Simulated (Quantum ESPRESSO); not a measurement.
**Collinear magnetic orders of MnSb with Quantum ESPRESSO**

A self-consistent run ends on one state, which hangs on the start. Several orders of MnSb are started in Quantum ESPRESSO and their energies compared.

Calculated with Quantum ESPRESSO 7.5; PBEsol; plane waves with GBRV 1.5 PBEsol potentials, no spin-orbit coupling.

The database entry behind the starting cell differs from later determinations by our own check (a about 0.5 % long), so it need not match the best structure at ambient conditions.

## (1) The structure

Symmetry: P6_3/mmc, No. 194, hexagonal system. Conventional cell: a = 4.150 Å, b = 4.150 Å, c = 5.780 Å, α = 90.00°, β = 90.00°, γ = 120.00°. Mn has 6 Sb at 2.80 Å and 2 Mn at 2.89 Å nearest. Sb has 6 Mn at 2.80 Å nearest. Farther neighbours are not listed.

The cell comes from the Crystallography Open Database.

## (2) Start 1: ferro ++

The signs are those of the starting moments on the seeded atoms, the atoms that are given a moment.

pw.in reads:

```
&CONTROL
  calculation = 'scf'
  prefix = 'pwscf'
  outdir = './tmp'
  pseudo_dir = './pseudo'
  disk_io = 'nowf'
/
&SYSTEM
  ibrav = 0
  celldm(1) = 8
  nat = 4
  ntyp = 2
  ecutwfc = 40
  ecutrho = 280
  nbnd = 43
  occupations = 'smearing'
  smearing = 'fd'
  degauss = 0.0110248
  nspin = 2
  starting_magnetization(1) = 0.2333
  starting_magnetization(2) = 0
/
&ELECTRONS
  conv_thr = 8d-09
  electron_maxstep = 150
  mixing_beta = 0.3
/
ATOMIC_SPECIES
Mn     54.9380 mn_pbesol_v1.5.uspp.F.UPF
Sb    121.7600 sb_pbesol_v1.4.uspp.F.UPF
CELL_PARAMETERS alat
   0.9802954271496    0.0000000000000    0.0000000000000
  -0.4901477135748    0.8489607431240    0.0000000000000
   0.0000000000000    0.0000000000000    1.3653271250421
ATOMIC_POSITIONS crystal
Mn      0.0000000000    0.0000000000    0.0000000000
Mn      0.0000000000    0.0000000000    0.5000000000
Sb      0.3333333333    0.6666666667    0.2500000000
Sb      0.6666666667    0.3333333333    0.7500000000
K_POINTS automatic
12 12 8 0 0 0
```

Launch:

```console
OMP_NUM_THREADS=1 mpirun -n 4 pw.x -nk 4 -in pw.in > pw.out
```

What it wrote:

```text
Program PWSCF v.7.5 starts

     Message from routine setup:
     using ibrav=0 with symmetry is DISCOURAGED, use correct ibrav instead

     K-points division:     npool     =       4
     Subspace diagonalization in iterative solution of the eigenvalue problem:

     G-vector sticks info
     --------------------
     sticks:   dense  smooth     PW     G-vecs:    dense   smooth      PW
     Sum        1189     673    199                46007    19843    3283

     Using Slab Decomposition

     bravais-lattice index     =            0
     lattice parameter (alat)  =       8.0000  a.u.
     unit-cell volume          =     581.7699 (a.u.)^3
     number of atoms/cell      =            4
     number of atomic types    =            2
     number of electrons       =        60.00
     number of Kohn-Sham states=           43
     kinetic-energy cutoff     =      40.0000  Ry
     charge density cutoff     =     280.0000  Ry
     scf convergence threshold =      8.0E-09
     mixing beta               =       0.3000
     number of iterations used =            8  plain     mixing
     Exchange-correlation= SLA  PW   PSX  PSC
                           (   1   4  10   8   0   0   0)

     celldm(1)=   8.000000  celldm(2)=   0.000000  celldm(3)=   0.000000
     celldm(4)=   0.000000  celldm(5)=   0.000000  celldm(6)=   0.000000

     crystal axes: (cart. coord. in units of alat)
               a(1) = (   0.980295   0.000000   0.000000 )
               a(2) = (  -0.490148   0.848961   0.000000 )
               a(3) = (   0.000000   0.000000   1.365327 )

     reciprocal axes: (cart. coord. in units 2 pi/alat)
               b(1) = (  1.020101  0.588955 -0.000000 )
               b(2) = (  0.000000  1.177911  0.000000 )
               b(3) = (  0.000000 -0.000000  0.732425 )

     PseudoPot. # 1 for Mn read from file:
     mn_pbesol_v1.5.uspp.F.UPF
     Pseudo is Ultrasoft + core correction, Zval = 15.0
     Generated by new atomic code, or converted to UPF format
     Using radial grid of  859 points,  6 beta functions with:
                l(1) =   0
                l(2) =   0
                l(3) =   1
                l(4) =   1
                l(5) =   2
                l(6) =   2
     Q(r) pseudized with  8 coefficients,  rinner =    0.950   0.950   0.950
                                                       0.950   0.950

     PseudoPot. # 2 for Sb read from file:
     sb_pbesol_v1.4.uspp.F.UPF
     Pseudo is Ultrasoft + core correction, Zval = 15.0
     Generated by new atomic code, or converted to UPF format
     Using radial grid of  891 points,  6 beta functions with:
                l(1) =   0
                l(2) =   0
                l(3) =   1
                l(4) =   1
                l(5) =   2
                l(6) =   2
     Q(r) pseudized with  8 coefficients,  rinner =    1.350   1.350   1.350
                                                       1.350   1.350

     atomic species   valence    mass     pseudopotential
     Mn               15.00    54.93800     Mn( 1.00)
     Sb               15.00   121.76000     Sb( 1.00)

     Starting magnetic structure
     atomic species   magnetization
     Mn              0.233
     Sb              0.000

     24 Sym. Ops., with inversion, found (12 have fractional translation)

   Cartesian axes

     site n.     atom                  positions (alat units)
         1        Mn     tau(   1) = (   0.0000000   0.0000000   0.0000000  )
         2        Mn     tau(   2) = (   0.0000000   0.0000000   0.6826636  )
         3        Sb     tau(   3) = (  -0.0000000   0.5659738   0.3413318  )
         4        Sb     tau(   4) = (   0.4901477   0.2829869   1.0239953  )

     number of k points=    95  Fermi-Dirac smearing, width (Ry)=  0.0110
                       cart. coord. in units 2pi/alat
        k(    1) = (   0.0000000   0.0000000   0.0000000), wk =   0.0008681
        k(    2) = (   0.0000000   0.0000000   0.0915532), wk =   0.0017361
        k(    3) = (   0.0000000   0.0000000   0.1831063), wk =   0.0017361
        k(    4) = (   0.0000000   0.0000000   0.2746595), wk =   0.0017361
        k(    5) = (   0.0000000   0.0000000  -0.3662126), wk =   0.0008681
        [... 90 further k-points ...]

     Dense  grid:    46007 G-vectors     FFT dimensions: (  45,  45,  60)

     Smooth grid:    19843 G-vectors     FFT dimensions: (  32,  32,  48)

     Check: negative core charge=   -0.000030
     Generating pointlists ...
     new r_m :   0.2726 (alat units)  2.1811 (a.u.) for type    1
     new r_m :   0.2726 (alat units)  2.1811 (a.u.) for type    2

     Initial potential from superposition of free atoms

     starting charge      56.9998, renormalised to      60.0000
     Starting wfcs are   44 randomized atomic wfcs

     Self-consistent Calculation

     iteration #  1     ecut=    40.00 Ry     beta= 0.30
     Davidson diagonalization with overlap
     ethr =  1.00E-02,  avg # of iterations =  6.0

     total energy              =    -788.23701610 Ry
     estimated scf accuracy    <      11.65897324 Ry

     total magnetization       =     4.11 Bohr mag/cell
     absolute magnetization    =     4.38 Bohr mag/cell

     iteration #  2     ecut=    40.00 Ry     beta= 0.30
     Davidson diagonalization with overlap
     ethr =  1.00E-02,  avg # of iterations =  3.2

     total energy              =    -789.08581878 Ry
     estimated scf accuracy    <      17.59911006 Ry

     total magnetization       =     1.74 Bohr mag/cell
     absolute magnetization    =     2.24 Bohr mag/cell

     iteration #  3     ecut=    40.00 Ry     beta= 0.30
     Davidson diagonalization with overlap
     ethr =  1.00E-02,  avg # of iterations =  2.0

     total energy              =    -791.24533849 Ry
     estimated scf accuracy    <       0.69143689 Ry

     total magnetization       =     5.93 Bohr mag/cell
     absolute magnetization    =     6.42 Bohr mag/cell

     [... further iterations left out ...]

     iteration # 11     ecut=    40.00 Ry     beta= 0.30
     Davidson diagonalization with overlap
     ethr =  7.07E-09,  avg # of iterations =  2.0

     total energy              =    -791.34491876 Ry
     estimated scf accuracy    <       0.00000422 Ry

     total magnetization       =     6.69 Bohr mag/cell
     absolute magnetization    =     7.54 Bohr mag/cell

     iteration # 12     ecut=    40.00 Ry     beta= 0.30
     Davidson diagonalization with overlap
     ethr =  7.04E-09,  avg # of iterations =  2.1

     total energy              =    -791.34491937 Ry
     estimated scf accuracy    <       0.00000005 Ry

     total magnetization       =     6.69 Bohr mag/cell
     absolute magnetization    =     7.55 Bohr mag/cell

     iteration # 13     ecut=    40.00 Ry     beta= 0.30
     Davidson diagonalization with overlap
     ethr =  7.68E-11,  avg # of iterations =  3.0

     total energy              =    -791.34491946 Ry
     estimated scf accuracy    <       0.00000001 Ry

     total magnetization       =     6.69 Bohr mag/cell
     absolute magnetization    =     7.54 Bohr mag/cell

     iteration # 14     ecut=    40.00 Ry     beta= 0.30
     Davidson diagonalization with overlap
     ethr =  2.20E-11,  avg # of iterations =  2.0

     Magnetic moment per site  (integrated on atomic sphere of radius R)
     atom   1 (R=0.273)  charge= 13.7159  magn=  3.4208
     atom   2 (R=0.273)  charge= 13.7159  magn=  3.4208
     atom   3 (R=0.273)  charge= 12.4810  magn= -0.1246
     atom   4 (R=0.273)  charge= 12.4810  magn= -0.1246

     End of self-consistent calculation

     Number of k-points >= 100: set verbosity='high' to print the bands.

     the Fermi energy is    11.9656 ev

!    total energy              =    -791.34491948 Ry
     estimated scf accuracy    <          2.1E-09 Ry
     smearing contrib. (-TS)   =      -0.01344967 Ry
     internal energy E=F+TS    =    -791.33146981 Ry

     The total energy is F=E-TS. E is the sum of the following terms:
     one-electron contribution =    -399.04232785 Ry
     hartree contribution      =     228.48723325 Ry
     xc contribution           =    -139.93540376 Ry
     ewald contribution        =    -480.84097145 Ry

     total magnetization       =     6.69 Bohr mag/cell
     absolute magnetization    =     7.54 Bohr mag/cell

     convergence has been achieved in  14 iterations

=------------------------------------------------------------------------------=
   JOB DONE.
=------------------------------------------------------------------------------=
```

Wall time 3.6 min (4 MPI ranks of Intel Xeon at 2.50GHz (Skylake/Cascade Lake), shared host); peak memory 0.78 GiB.

Spin moment in the atom's sphere by atom:

| atom | spin moment in the atom's sphere (μB) |
| --- | --- |
| Mn1 | 3.42 |
| Mn2 | 3.42 |
| Sb3 | -0.12 |
| Sb4 | -0.12 |

Numbers from this step:

* smearing term TS: 0.1830 eV
* magnetization: 6.686 μB
* absolute magnetization: 7.545 μB
* final state: ferromagnetic

[end of part 1 of 2]

[Logs and program files are shortened in this print: banners, set-up blocks, solver, clock and traceback lines can be left out without a mark of their own.]

[Logs are printed without paths, hosts, clocks, repeated set-up lines and the standing remarks that a program may print on its own settings, such as how far it seeks lower states.]

[Hosts, paths, dates, database ids (printed as entryN), source tags and the programs' standing remarks are cut or masked in the printed files.]

[Where a cell is said to come from a database of computed structures, the database is the Materials Project.]
